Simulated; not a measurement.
# LiPtF6: which magnetic order is lowest, part 2 of 2

Aim: find out whether LiPtF6 carries moments, and which collinear order costs least.

Plane-wave spin-polarised DFT; first run at LDA with U = 1.5 eV on Pt d; each input names its own settings.

So far, largest site moment (μB): step 2 (order 1, typed as ferro +) 0.310; step 3 (order 2, typed as antiferro q=(0,1/2,1/2) +−) 0.220.

## Step 4: Run 3 (antiferro q=(1/2,1/2,1/2) +−) (continued)

Level of this step: LDA with U = 1.5 eV on Pt d; plane-wave spin-polarised DFT, collinear, default PAW files, self-consistent single point.

Site moment by atom:

| atom | site moment (μB) |
| --- | --- |
| Li1 | 0.000 |
| Li2 | 0.000 |
| Pt3 | 0.247 |
| Pt4 | -0.247 |
| F5 | -0.065 |
| F6 | 0.065 |
| F7 | -0.065 |
| F8 | 0.065 |
| F9 | -0.065 |
| F10 | 0.065 |
| F11 | 0.065 |
| F12 | -0.065 |
| F13 | 0.065 |
| F14 | -0.065 |
| F15 | 0.065 |
| F16 | -0.065 |

The run ends antiferromagnetic, with moments up to 0.247 μB, 1.90 meV an atom above the first run in free energy.

## Step 5: Order 4, typed as antiferro q=(0,0,1/2) +−

A self-consistent run from these starting moments shows which magnetic state they lead to.

To compare like with like, the orbital state of the lowest run so far is carried over.

The cell is doubled to 16 atoms to hold this order.

This run holds the same structure in another cell (a 10.642 → 5.321 Å, b 9.436 → 5.321 Å, c 9.436 → 10.642 Å, α 30.2 → 55.1°, β 27.5 → 55.1°, γ 27.5 → 55.1°).

Contents of input.yaml:

```yaml
crystal:
  lattice:
    - [2.4600153177, 1.4202905059, 4.4993578385]
    - [-2.4600153177, 1.4202905059, 4.4993578385]
    - [0.0, -5.6811620236, 8.998715677]
  atoms:
    - { symbol: Li, position: [0.5, 0.5, 0.25] }
    - { symbol: Li, position: [0.5, 0.5, 0.75] }
    - { symbol: Pt, position: [0.0, 0.0, 0.0], spin: 1.0 }
    - { symbol: Pt, position: [0.0, 0.0, 0.5], spin: -1.0 }
    - { symbol: F, position: [0.38761619, 0.1005187, 0.379208685] }
    - { symbol: F, position: [0.38761619, 0.1005187, 0.879208685] }
    - { symbol: F, position: [0.75841737, 0.38761619, 0.05025935] }
    - { symbol: F, position: [0.75841737, 0.38761619, 0.55025935] }
    - { symbol: F, position: [0.1005187, 0.75841737, 0.193808095] }
    - { symbol: F, position: [0.1005187, 0.75841737, 0.693808095] }
    - { symbol: F, position: [0.61238381, 0.8994813, 0.120791315] }
    - { symbol: F, position: [0.61238381, 0.8994813, 0.620791315] }
    - { symbol: F, position: [0.24158263, 0.61238381, 0.44974065] }
    - { symbol: F, position: [0.24158263, 0.61238381, 0.94974065] }
    - { symbol: F, position: [0.8994813, 0.24158263, 0.306191905] }
    - { symbol: F, position: [0.8994813, 0.24158263, 0.806191905] }
magnetization:
  spin_polarized: true
kpoints:
  mp_grid: { grid: [8, 8, 4] }
hamiltonian:
  xc: lda
  hubbard:
    occupation_matrices:
      a1_more:
        matrix:
          - [0.9891, 0.0, 0.0, 0.0, 0.0]
          - [0.0, 0.6531, 0.0, -0.2344, -0.0413]
          - [0.0, 0.0, 0.6531, -0.0413, 0.2344]
          - [0.0, -0.2344, -0.0413, 0.8221, 0.0]
          - [0.0, -0.0413, 0.2344, 0.0, 0.8221]
      a1_less:
        matrix:
          - [0.8004, 0.0, 0.0, 0.0, 0.0]
          - [0.0, 0.619, 0.0, -0.1954, -0.0297]
          - [0.0, 0.0, 0.619, -0.0297, 0.1954]
          - [0.0, -0.1954, -0.0297, 0.7606, 0.0]
          - [0.0, -0.0297, 0.1954, 0.0, 0.7606]
    sites:
      - { site: 2, l: d, u_eff: 1.5, starting_ns: [{ spin: up, occupation_matrix: a1_more }, { spin: down, occupation_matrix: a1_less }] }
      - { site: 3, l: d, u_eff: 1.5, starting_ns: [{ spin: up, occupation_matrix: a1_less }, { spin: down, occupation_matrix: a1_more }] }
    projectors: ortho-atomic
scf:
  occupations: { method: fermi_dirac, width: 0.02 }
  lower_state_search: "off"
checkpoint:
  write: ground.run
  compress: false
  write_wavefunctions: false
  write_every: 100000
```

Launch:

```bash
$ dft run input.yaml --threads 4 --pin off --max-ram 8192MiB --backend cpu --events-out ev --progress --plain --runs-dir out
```

Numbers of over 12 decimals in the logs are rounded to 6 here.

The log of the run:

```text
[...]
Crystal: 16 atoms, lattice volume = 188.646 Å³
Basis set: ecut = 420 eV, 3703 PW (Γ)
Bands: 80, of which v1, the nominal top of the filled ones, is band 63 counted from 1 (62 counted from 0)
Symmetry: 2 space group operations
[...]
k-points: 132 of 256
[...]
Starting moments: Σ|m| = 2 μB on 2 of 16 sites
[...]
Free energy (F): -34409.912119 eV
[...]
Internal energy: -34409.893016 eV  (E = F + TS)
E sigma→0 (E₀):  -34409.902567 eV
Entropy (-TS):   -0.019103 eV (-1.194 meV/atom)
Fermi energy:    2.643685 eV
[...]
--- Specified on-site occupations, and those of the state reported ---
  electrons in the specified blocks: 14.9982 specified, 14.9999 found
[...]
Occupation matrices written to <dir>
[key lines of the parts left out:]
SCF converged after 18 iterations
Magnetization: 0.0000 μB (63.0000 up, 63.0000 down)
```

Wall time 50 s (4 threads of Arm Neoverse V1, shared host); peak memory 2.7 GiB.

The run ends antiferromagnetic, with moments up to 0.259 μB, 1.83 meV an atom above the first run in free energy.

## Step 6: Ranking

Lowest of the starts tried; no proof of the ground state. Ranking, by row:

| typed order | final state | order kept | energy over the lowest (meV an atom) | energy (meV a magnetic atom) | largest moment (μB) | net moment (μB a cell) | atoms |
| --- | --- | --- | --- | --- | --- | --- | --- |
| ferro + | ferromagnetic | yes | 0 | 0 | 0.31 | 0.999 | 8 |
| antiferro q=(0,0,1/2) +- | antiferromagnetic | yes | 1.825 | 14.6 | 0.259 | 0 | 16 |
| antiferro q=(1/2,1/2,1/2) +- | antiferromagnetic | yes | 1.901 | 15.21 | 0.247 | 0 | 16 |
| antiferro q=(0,1/2,1/2) +- | antiferromagnetic | yes | 2.663 | 21.31 | 0.22 | 0 | 16 |

## Step 7: Do the couplings give these energies?

Couplings from a run on the lowest state (constrained moments), the nearest shells, then any above a tenth of the largest J:

| pair | distance (Å) | mean J (meV) | range within the shell (meV) |
| --- | --- | --- | --- |
| Pt–Pt | 4.92 | 1.64 | 0 |
| Pt–Pt | 5.32 | 2.37 | 0 |
| Pt–Pt | 7.25 | -0.112 | 0 |
| Pt–Pt | 8.52 | -0.0076 | 0 |
| Pt–Pt | 8.76 | -0.103 | 0.13 |
| Pt–Pt | 9.44 | -0.210 | 0 |
| Pt–Pt | 9.84 | -0.0219 | 0 |
| Pt–Pt | 10.64 | -0.0726 | 0 |

With E = −Σ J e·e over ordered pairs, summed pair by pair out to 11.19 Å, the orders cost (meV a magnetic atom):

| typed order | self-consistent | from the couplings |
| --- | --- | --- |
| ferro + | 0.0 | 0.0 |
| antiferro q=(0,0,1/2) +- | 14.6 | 18.6 |
| antiferro q=(1/2,1/2,1/2) +- | 15.2 | 24.4 |
| antiferro q=(0,1/2,1/2) +- | 21.3 | 28.5 |

## Step 8: Results

| Property | Result |
| --- | --- |
| lowest state found | ferromagnetic (typed ferro +) |
| largest site moment in that state | 0.310 μB |
| net moment a cell in that state | 1 μB |
| next state | antiferromagnetic, 14.6 meV a magnetic atom higher |

In words: Of the runs that finished, the ferromagnetic state from the start «ferro +» lies lowest, with moments up to 0.310 μB, 15 meV a magnetic atom below the next, an antiferromagnetic state. The couplings rank the orders as the self-consistent runs do; the largest miss is 9.23 meV, on an order at 15.2 meV.

What this leaves open: Only free energies at a smearing of 0.02 eV are compared; with states at the Fermi level the differences shift at zero width. Only 4 distinct end states were reached, which is no proof of the ground state: further patterns and wavevectors are not in the ranking. The cell is a computed entry of a database, at its computed volume; whether it is the phase that this substance takes at low temperature was not checked, so the results belong to this structure alone. The self-consistent state leaves out spin–orbit coupling, though moments sit on 4d or 5d atoms.

[Logs and program files are shortened in this print: banners, set-up blocks, solver, clock and traceback lines can be left out without a mark of their own.]

[Logs are printed without paths, hosts, clocks, repeated set-up lines and the standing remarks that a program may print on its own settings, such as how far it seeks lower states.]

[Hosts, paths, dates, database ids (printed as entryN), source tags and the programs' standing remarks are cut or masked in the printed files.]

[Where a cell is said to come from a database of computed structures, the database is the Materials Project.]
